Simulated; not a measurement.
# GaAs (F-43m): given cell or relaxed cell?

Wanted: the change of the gap of GaAs (F-43m) on relaxing cell and ions.

Calculated with an electronic-structure code; PBE, HSE06 and G0W0, plane waves, PAW.

**Experimental background.**

- Gap 1.51 eV: band-edge emission energy from PL (direct gap at Gamma); photoluminescence, 633 nm excitation; 77 K; bulk crystal (MBE GaAs matrix around a thin InAs wetting layer on semi-insulating GaAs (100)) (“Photoluminescence of InAs/GaAs quantum dots under direct two-photon excitation”, 2020, pmc:7331710).

- Gap 1.42 eV: band-edge photoluminescence emission energy of the GaAs substrate; time-integrated photoluminescence; 300 K; bulk crystal ((001) GaAs substrate beneath GaBiAs epilayers) (“Investigation of the anisotropic electron g factor as a probe of the electronic structure of GaBixAs1-x/GaAs epilayers”, 2014, arxiv:1409.8467).

- Gap 1.412 ± 0.01 eV: direct gap E0 at Gamma from ellipsometry; variable-angle spectroscopic ellipsometry, parametric critical-point fit; 300 K; bulk crystal (semi-insulating GaAs(001) reference substrate with native oxide) (“Evidence of valence band perturbations in GaAsN/GaAs(001): A combined variable-angle spectroscopic ellipsometry and modulated photoreflectance investigation”, 2008, arxiv:0805.2212).

- Gap 1.418 ± 0.005 eV: direct gap E0 at Gamma from PR; modulated photoreflectance, low-field lineshape fit; 300 K; bulk crystal (semi-insulating GaAs(001) reference substrate) (“Evidence of valence band perturbations in GaAsN/GaAs(001): A combined variable-angle spectroscopic ellipsometry and modulated photoreflectance investigation”, 2008, arxiv:0805.2212).

**1. Set-up**

Symmetry: F-43m, No. 216, cubic system. The conventional cell has a = 5.654 Å, b = 5.654 Å, c = 5.654 Å, α = 90.00°, β = 90.00°, γ = 90.00°. Nearest to Ga lie 4 As at 2.45 Å. As has 4 Ga at 2.45 Å nearest. Farther neighbours are not listed.

The cell and positions come from the Crystallography Open Database and are kept as given unless a step says otherwise. The default PAW set here is soft_1. Its files were made with PBE.

**2. PBE bands at the given cell**

The cheap functional maps the bands first; the places of the edges decide which points the dearer methods must see.

This step: DFT, PBE, plane waves, PAW.

File input.yaml:

```yaml
crystal:
  lattice:
    - [0.0, 2.82685, 2.82685]
    - [2.82685, 0.0, 2.82685]
    - [2.82685, 2.82685, 0.0]
  atoms:
    - { symbol: Ga, position: [0.0, 0.0, 0.0] }
    - { symbol: As, position: [0.25, 0.25, 0.25] }
kpoints:
  mp_grid: { grid: [8, 8, 8] }
  band_path:
    path:
      - [[0.0, 0.0, 0.0], [-0.5, -0.5, 0.0], [-0.375, -0.375, 0.25]]
      - [[-0.375, 0.0, 0.375], [0.0, 0.0, 0.0], [0.0, 0.0, 0.5], [-0.5, -0.25, 0.25], [-0.5, -0.5, 0.0]]
    npoints: 10
hamiltonian:
  xc: pbe
  pseudopotentials: { kind: paw, paw: { folder: "./paw" } }
scf:
  occupations: { method: fermi_dirac, width: 0.02 }
  n_extra_bands: 4
output:
  eigenvalues: true
  write_density: true
  write_potential: true
  elf: true
  volumetric_format: npy
```

Started as:

```sh
> dft run input.yaml --threads 3 --pin off --max-ram 92160MiB --backend cuda --events-out ev --progress --plain --runs-dir out --devices 1 --max-vram 13GiB
```

Numbers of over 12 decimals in the logs are rounded to 6 here.

What it wrote:

```text
scf.n_extra_bands = 4 over 14 filled bands (N_el = 28.0): the run solves 18 bands
GPUs: using 1 of 1 available (devices: 1).
Engine: dft, x86_64-unknown-linux-gnu
Pseudopotentials: kind: paw
Pseudopotential: Ga, paw, valence charge 13, recommended cutoff 420 eV (normal), <dir>
Pseudopotential: As, paw, valence charge 15, recommended cutoff 420 eV (normal), <dir>
Functional definition: PBE
  parameter kappa = 0.804
  parameter beta = 0.066725
  exchange = pbe_x(kappa = kappa, mu = beta*pi^2/3)
  correlation = pbe_c(beta = beta)
device memory: the entry about to start is reckoned to put 0.8 GiB on a device that reports 77.4 GiB free (of which the cap on the GPU budget leaves the run 13.0 GiB)
GPU FFT provider: cuFFT
GPU libraries: cuBLAS 13.8.2, cuFFT 12.4.0, cuSOLVER 12.3.4
Crystal: 2 atoms, lattice volume = 45.179 Å³
Basis set: ecut = 420 eV, 893 PW (Γ)
Bands: 18, of which v1, the nominal top of the filled ones, is band 14 counted from 1 (13 counted from 0)
Symmetry: 24 space group operations
Space group: F-43m (ITA 216), of the structure as read, at distance tolerance 3.6e-5 Å
k-points: 29 of 512 (time reversal used)
Non-local potential: Ga, projectors of the file, l = 0: 2, l = 1: 2, l = 2: 3, l = 3: 1
Non-local potential: As, projectors of the file, l = 0: 2, l = 1: 2, l = 2: 3, l = 3: 1
PAW form: soft (Blöchl's): semilocal exchange-correlation on the pseudo side does not see the compensation charge
PAW one-centre angular grid: Ga, 590 points (default); XC on 64 Gauss nodes
PAW one-centre angular grid: As, 590 points (default); XC on 64 Gauss nodes
Initial density: superposition of atomic densities (chi_scale 0.1, normalization cell, long waves kept (reshape's long-wave potential 0.00 eV rms))
Initial wavefunctions: pseudopotential atomic-orbital guess
GPU buffer pool allocated for 19683 grid points (all kernels)
GPU transforms: local potential and band sums: pruned to the plane-wave sphere, on 25×27×27
Functional: x = pbe(κ = 0.804, μ = 0.219515), c = pbe(β = 0.066725)
SCF iter   1: F=—  HF=-8639.930897 eV  |F-HF|=—  |Δ(HF+E_count)|=         —  Δρ=4.35e-2  dr2=4.79e-1  ethr=3.10e-3  ⟨swp⟩=5.7  Hψ=2542  notcnv=0
preconditioner: auto → none  [insulator: Δε(μ)=0.521 eV  Ē_g=15.731 eV  σ=0.020 eV  W_gap=1.00  n_scr=14 (ndim 8)  ℏωp=23.4 eV  f_vac=0.001  D(μ)=0.00/eV (n_scr^D=0)  ε∞_Penn≈3.2]
SCF iter   2: F=—  HF=-8639.859051 eV  |F-HF|=—  |Δ(HF+E_count)|=   7.18e-2  Δρ=1.91e-2  dr2=9.03e-2  ethr=1.71e-3  ⟨swp⟩=2.0  Hψ=870  notcnv=0
SCF iter   3: F=—  HF=-8639.851262 eV  |F-HF|=—  |Δ(HF+E_count)|=   7.79e-3  Δρ=4.89e-3  dr2=6.04e-3  ethr=3.22e-4  ⟨swp⟩=2.1  Hψ=906  notcnv=0
SCF iter   4: F=—  HF=-8639.846188 eV  |F-HF|=—  |Δ(HF+E_count)|=   5.07e-3  Δρ=7.95e-4  dr2=1.19e-4  ethr=2.16e-5  ⟨swp⟩=2.1  Hψ=902  notcnv=0
SCF iter   5: F=—  HF=-8639.846212 eV  |F-HF|=—  |Δ(HF+E_count)|=   2.41e-5  Δρ=2.22e-4  dr2=1.72e-5  ethr=4.27e-7  ⟨swp⟩=2.0  Hψ=928  notcnv=0
SCF iter   6: F=—  HF=-8639.846300 eV  |F-HF|=—  |Δ(HF+E_count)|=   8.71e-5  Δρ=5.24e-5  dr2=8.44e-7  ethr=6.15e-8  ⟨swp⟩=2.0  Hψ=928  notcnv=0
SCF iter   7: F=-8639.846300 eV  HF=-8639.846300 eV  |F-HF|=4.13e-8  |Δ(HF+E_count)|=   4.81e-7  Δρ=9.93e-6  dr2=3.13e-8  ethr=3.57e-10  ⟨swp⟩=4.3  Hψ=2012  notcnv=0
SCF 1 converged in 7 iterations: F = -8639.846300 eV  dr2 = 3.13e-8
[...]
device memory: the entry about to start is reckoned to put 1.0 GiB on a device that reports 77.9 GiB free (of which the cap on the GPU budget leaves the run 13.0 GiB)
NSCF: frozen V_eff on 62 k-points, pencils in batches of 32, up to order 80
SCF converged after 7 iterations
Free energy (F): -8639.846300 eV
Harris-Foulkes:  -8639.846300 eV  (|F-HF|=4.13e-8)
Internal energy: -8639.846300 eV  (E = F + TS)
E sigma→0 (E₀):  -8639.846300 eV
Fermi energy:    8.195793 eV
--- Per-component energies (eV) ---
  E_band       = -319.249957
  E_kinetic    = 209.955679
  E_local      = -3658.205690  (includes V_loc(G=0)·N_el)
  E_nonlocal   = -486.248284
  E_hartree    = 2132.255820
  E_xc         = -134.006565
  E_vxc        = -130.100176  (∫ρ·V_xc dr)
  E_paw        = -4004.869235  (= ΣΔE_a)
  E_vpaw       = -519.155861  (= ΣTr[D̂ρ^β])
  E_aug_tail   = -0.000239  (compensation charges beyond the density's cutoff)
  E_ewald      = -2698.727786
  E_smearing   = -0.000000  (= −TS)
  E_closure    = 0.000000  (closes the sum)
  Σ components = -8639.846300   (vs F -8639.846300, Δ=0.00e0)
--- Band table (eV; the first three rows and the last of 29) ---
  k-point 0: bands = [... 10 lower, -4.8007, 7.9258, 7.9258, 7.9258, 8.4439, 11.6659, 11.6659, 11.6659]
  k-point 1: bands = [... 10 lower, -4.6180, 5.9652, 7.6901, 7.6901, 9.5190, 12.0133, 12.0133, 12.1254]
  k-point 2: bands = [... 10 lower, -4.1082, 3.7922, 7.2487, 7.2487, 9.3801, 12.5313, 12.5313, 13.8831]
  k-point 28: bands = [... 10 lower, -2.2435, 1.3045, 4.3954, 4.5886, 12.5493, 12.6495, 13.3421, 13.9768]
```

The job ended after 2.7 s (1 × NVIDIA H100 80GB HBM3 (shared by 6 runs) with 3 threads of AMD EPYC 7R13 (Zen 3), shared host; peak memory 0.92 GiB).

Numbers from this step:

```yaml
filled_bands: 14
gap: 0.5181 eV
valence_top_at: Γ
conduction_bottom_at: Γ
least_direct_gap: 0.5181 eV
```

The gap is direct, at Γ.

**3. The relaxed cell**

Cell and ions were relaxed with PBE; that run is not shown. It left this cell:

The structure is cubic, space group F-43m (No. 216). The conventional cell has a = 5.744 Å, b = 5.744 Å, c = 5.744 Å, α = 90.00°, β = 90.00°, γ = 90.00°. Nearest to Ga lie 4 As at 2.49 Å. Nearest to As lie 4 Ga at 2.49 Å. Farther neighbours are not listed.

**4. PBE at the relaxed cell**

The cell differs from the one that the last finished run ended in (a 3.998 → 4.062 Å, b 3.998 → 4.062 Å, c 3.998 → 4.062 Å).

input.yaml, the sections that differ from step 2:

```yaml
crystal:
  lattice:
    - [0.0, 2.8722361193, 2.8722361193]
    - [2.8722361193, 0.0, 2.8722361193]
    - [2.8722361193, 2.8722361193, 0.0]
  atoms:
    - { symbol: Ga, position: [0.0, 0.0, 0.0] }
    - { symbol: As, position: [0.25, 0.25, 0.25] }
output:
  eigenvalues: true
# kpoints, hamiltonian, scf: as in step 2
```

What it wrote:

```text
[...]
GPUs: using 1 of 1 available (devices: 1).
[...]
GPU FFT provider: cuFFT
GPU libraries: cuBLAS 13.8.2, cuFFT 12.4.0, cuSOLVER 12.3.4
Crystal: 2 atoms, lattice volume = 47.390 Å³
Basis set: ecut = 420 eV, 941 PW (Γ)
Bands: 18, of which v1, the nominal top of the filled ones, is band 14 counted from 1 (13 counted from 0)
Symmetry: 24 space group operations
[...]
Fermi energy:    7.398635 eV
[...]
--- Band table (eV; the first three rows and the last of 29) ---
  k-point 0: bands = [... 10 lower, -5.0895, 7.3046, 7.3046, 7.3046, 7.4704, 11.0295, 11.0295, 11.0295]
  k-point 1: bands = [... 10 lower, -4.9195, 5.3128, 7.0862, 7.0862, 8.6726, 11.3562, 11.3562, 11.4139]
  k-point 2: bands = [... 10 lower, -4.4461, 3.2582, 6.6725, 6.6725, 8.6038, 11.8579, 11.8579, 13.0340]
  k-point 28: bands = [... 10 lower, -2.7473, 0.8799, 3.9933, 4.1847, 11.7038, 12.0020, 12.5664, 13.3329]
[key lines of the parts left out:]
SCF converged after 7 iterations
Free energy (F): -8639.868100 eV
```

It took 15 s on 1 × NVIDIA H100 80GB HBM3 (shared by 6 runs) with 3 threads; peak memory 0.88 GiB.

This step gave:

```
gap                  : 0.1658 eV
valence top at       : Γ
conduction bottom at : Γ
least direct gap     : 0.1658 eV
```

The gap is direct, at Γ.

**5. HSE06 at the relaxed cell**

HSE06 mixes in a quarter of exact exchange at short range. Exchange couples all pairs of k points, which makes a full band path dear, so levels are read on the mesh and at chosen points.

This step: DFT, HSE06, plane waves, PAW.

input.yaml, the sections that differ from step 4:

```yaml
kpoints:
  mp_grid: { grid: [4, 4, 4] }
  band_path:
    path:
      - [0.0, 0.0, 0.0]
      - [-0.5, -0.5, 0.0]
      - [-0.375, -0.375, 0.25]
      - [-0.375, 0.0, 0.375]
      - [0.0, 0.0, 0.5]
      - [-0.5, -0.25, 0.25]
    npoints: 1
hamiltonian:
  xc: hse06
  pseudopotentials: { kind: paw, paw: { folder: "./paw" } }
scf:
  occupations: { method: fixed }
  n_extra_bands: 4
# crystal, output: as in step 4
```

What it wrote:

```text
[...]
GPUs: using 1 of 1 available (devices: 1).
[...]
davidson cushion auto → on  (no smearing: the cushion is to keep the highest requested band from converging to the state above it; pin scf.eigensolver.cushion to override)
[...]
GPU FFT provider: cuFFT
GPU libraries: cuBLAS 13.8.2, cuFFT 12.4.0, cuSOLVER 12.3.4
Crystal: 2 atoms, lattice volume = 47.390 Å³
Basis set: ecut = 420 eV, 941 PW (Γ)
[...]
E sigma→0 (E₀):  -8641.456868 eV
Fermi energy:    6.916664 eV
[...]
--- Band table (eV; the first three rows and the last of 8) ---
  k-point 0: bands = [... 10 lower, -6.6548, 6.9167, 6.9167, 6.9167, 7.9883, 11.4334, 11.4334, 11.4334]
  k-point 1: bands = [... 10 lower, -5.9555, 2.6391, 6.2413, 6.2413, 9.0169, 12.3133, 12.3133, 13.6106]
  k-point 2: bands = [... 10 lower, -4.8764, -0.0106, 5.7581, 5.7581, 8.5559, 12.3536, 12.3536, 15.5060]
  k-point 7: bands = [... 10 lower, -4.0651, -0.0320, 3.3296, 3.5588, 12.3145, 12.3493, 13.1403, 13.7539]
[key lines of the parts left out:]
Free energy (F): -8641.456868 eV
```

It took 24 s on 1 × NVIDIA H100 80GB HBM3 (shared by 6 runs) with 3 threads; peak memory 1 GiB; 9.5 s of CPU time.

Numbers from this step:

* gap: 1.072 eV
* valence top at: Γ
* conduction bottom at: Γ
* least direct gap: 1.072 eV

The gap stands +0.91 eV against PBE.

**6. G0W0 at the relaxed cell**

G0W0 replaces the xc potential by the self-energy, built once from these orbitals. Only a window of levels is corrected, while the sums run over the empty bands that the input names.

This step: G0W0 on PBE, plane waves, PAW.

File input.yaml:

```yaml
crystal:
  lattice:
    - [0.0, 2.8722361193, 2.8722361193]
    - [2.8722361193, 0.0, 2.8722361193]
    - [2.8722361193, 2.8722361193, 0.0]
  atoms:
    - { symbol: Ga, position: [0.0, 0.0, 0.0] }
    - { symbol: As, position: [0.25, 0.25, 0.25] }
kpoints:
  mp_grid: { grid: [6, 6, 6] }
hamiltonian:
  xc: pbe
  pseudopotentials: { kind: paw, paw: { folder: "./paw" } }
scf:
  occupations: { method: fixed }
gw:
  n_empty_bands: 141
  ecut_chi: 120
  qp_bands: [v2, c2]
  qp_kpoints: band_edges
  screening: { model: contour_deformation }
```

What it wrote:

```text
GPUs: using 1 of 1 available (devices: 1).
[...]
GPU FFT provider: cuFFT
GPU libraries: cuBLAS 13.8.2, cuFFT 12.4.0, cuSOLVER 12.3.4
Crystal: 2 atoms, lattice volume = 47.390 Å³
Basis set: ecut = 420 eV, 941 PW (Γ)
Bands: 18, of which v1, the nominal top of the filled ones, is band 14 counted from 1 (13 counted from 0)
Symmetry: 24 space group operations
[...]
k-points: 16 of 216 (time reversal used)
[...]
1    16     11.5478    -7.7829    -4.4654   -12.2864  0.7374    11.5860    11.5859  root
[...]
12    13      4.7984   -15.4261     2.0514   -12.8421  0.7185     4.2482     4.2658  root
    12    14      4.7984   -15.4261     2.0514   -12.8421  0.7185     4.2482     4.2658  root
    12    15      8.8649    -6.6545    -3.7256   -10.2124  0.7683     8.6982     8.6973  root
    12    16      8.9920    -8.0877    -3.7442   -11.7820  0.7611     8.9422     8.9420  root
[key lines of the parts left out:]
SCF converged after 7 iterations
Free energy (F): -8639.847887 eV
Fermi energy:    7.312085 eV
```

Wall time 25 s (1 × NVIDIA H100 80GB HBM3 (shared by 6 runs) with 3 threads); peak memory 1.2 GiB.

Numbers from this step:

```yaml
bands_summed: 155
rpa_eps_infinity_on_this_mesh_eigenvalues: 984.1, 984.1, 984.1
plane_waves_in_the_screening_matrix: 137
g0w0_gap_on_the_mesh: 0.8733 eV
k_of_the_valence_top: 0, 0, 0
k_of_the_conduction_bottom: 0, 0, 0
starting_gap_on_the_mesh: 0.1633 eV
least_direct_g0w0_gap_on_the_computed_points: 0.8733 eV
```

The gap on the mesh goes from 0.16 eV to 0.87 eV, a correction of +0.71 eV. Between the two edge states, bare exchange in place of the xc potential would open the gap by 5.26 eV, and correlation takes back 4.55 eV.

**7. G0W0 at the given cell**

input.yaml, the sections that differ from step 6:

```yaml
crystal:
  lattice:
    - [0.0, 2.82685, 2.82685]
    - [2.82685, 0.0, 2.82685]
    - [2.82685, 2.82685, 0.0]
  atoms:
    - { symbol: Ga, position: [0.0, 0.0, 0.0] }
    - { symbol: As, position: [0.25, 0.25, 0.25] }
gw:
  n_empty_bands: 134
  ecut_chi: 120
  qp_bands: [v2, c2]
  qp_kpoints: band_edges
  screening: { model: contour_deformation }
# kpoints, hamiltonian, scf: as in step 6
```

What it wrote:

```text
GPUs: using 1 of 1 available (devices: 1).
[...]
GPU FFT provider: cuFFT
GPU libraries: cuBLAS 13.8.2, cuFFT 12.4.0, cuSOLVER 12.3.4
Crystal: 2 atoms, lattice volume = 45.179 Å³
Basis set: ecut = 420 eV, 893 PW (Γ)
Bands: 18, of which v1, the nominal top of the filled ones, is band 14 counted from 1 (13 counted from 0)
Symmetry: 24 space group operations
[...]
k-points: 16 of 216 (time reversal used)
[...]
1    16     12.2146    -7.9984    -4.4533   -12.5239  0.7390    12.2871    12.2868  root
[...]
12    13      5.2564   -15.6704     2.0971   -13.0194  0.7208     4.6745     4.7025  root
    12    14      5.2564   -15.6704     2.0971   -13.0194  0.7208     4.6745     4.7025  root
    12    15      9.3994    -6.8910    -3.7166   -10.4650  0.7675     9.2578     9.2569  root
    12    16      9.5941    -8.1810    -3.7542   -11.9072  0.7615     9.5661     9.5661  root
[key lines of the parts left out:]
SCF converged after 7 iterations
Free energy (F): -8639.826293 eV
Fermi energy:    7.933069 eV
```

The job ended after 22 s (1 × NVIDIA H100 80GB HBM3 (shared by 6 runs) with 3 threads; peak memory 1.1 GiB).

Numbers from this step:

| Property | Result |
| --- | --- |
| bands summed | 148 |
| RPA ε∞ on this mesh (eigenvalues) | 50.11, 50.11, 50.11 |
| plane waves in the screening matrix | 137 |
| G0W0 gap on the mesh | 1.285 eV |
| k of the valence top | 0, 0, 0 |
| k of the conduction bottom | 0, 0, 0 |
| starting gap on the mesh | 0.5160 eV |
| least direct G0W0 gap on the computed points | 1.285 eV |

The gap on the mesh goes from 0.52 eV to 1.28 eV, a correction of +0.77 eV. Between the two edge states, bare exchange in place of the xc potential would open the gap by 5.55 eV, and correlation takes back 4.78 eV.

**8. Together**

G0W0 rows are gaps on the mesh, lowered by the amount that the mesh misses the start's edges, a rough step that assumes the same correction there.

```
   level  given cell (eV)  relaxed cell (eV)  change (eV)
     PBE             0.52               0.17        −0.35
   HSE06                -               1.07            -
G0W0@PBE             1.28               0.87        −0.41
```

**9. What came out**

| Property | Result |
| --- | --- |
| volume change | +4.9 % |
| PBE, given cell | 0.52 eV |
| PBE, relaxed cell | 0.17 eV |
| HSE06, relaxed cell | 1.07 eV |
| G0W0@PBE, relaxed cell | 0.87 eV |
| G0W0@PBE, given cell | 1.28 eV |
| known limits | not at the basis limit; mesh may overstate the screening; no spin-orbit coupling; coarse k mesh |

What this shows: Relaxation changes the volume by +4.9 % and the gap by −0.35 eV (PBE) and −0.41 eV (G0W0@PBE). Bands and cutoff are finite, so the gap is not at the basis limit. The miss can reach some tenths of an eV and take either sign; the mesh is an error of its own. The 6×6×6 mesh is coarse for this cell (its supercell is 24 Å along the shortest edge). The RPA ε∞ on it, from the PBE start, is 50.11; such meshes misread the long-range screening, most where the gap is narrow. The RPA ε∞ on this mesh reaches over 25; with a narrow direct gap a coarse mesh can overstate it, and the correction is then too small. The many-body steps are scalar-relativistic: spin-orbit coupling is not in them.

[Paths, hosts, dates, memory and timing lines, banners, echoed tables and standing remarks are left out of the program output.]

[Logs are printed without paths, hosts, clocks, repeated set-up lines and the standing remarks that a program may print on its own settings, such as how far it seeks lower states.]

[Runs of the session that timed out or met a known fault of the program may be left out.]

[Cells called generated may have been cut or substituted from an entry of the Crystallography Open Database or the Materials Project.]

[Hosts, paths, dates, database ids (printed as entryN), source tags and the programs' standing remarks are cut or masked in the printed files.]
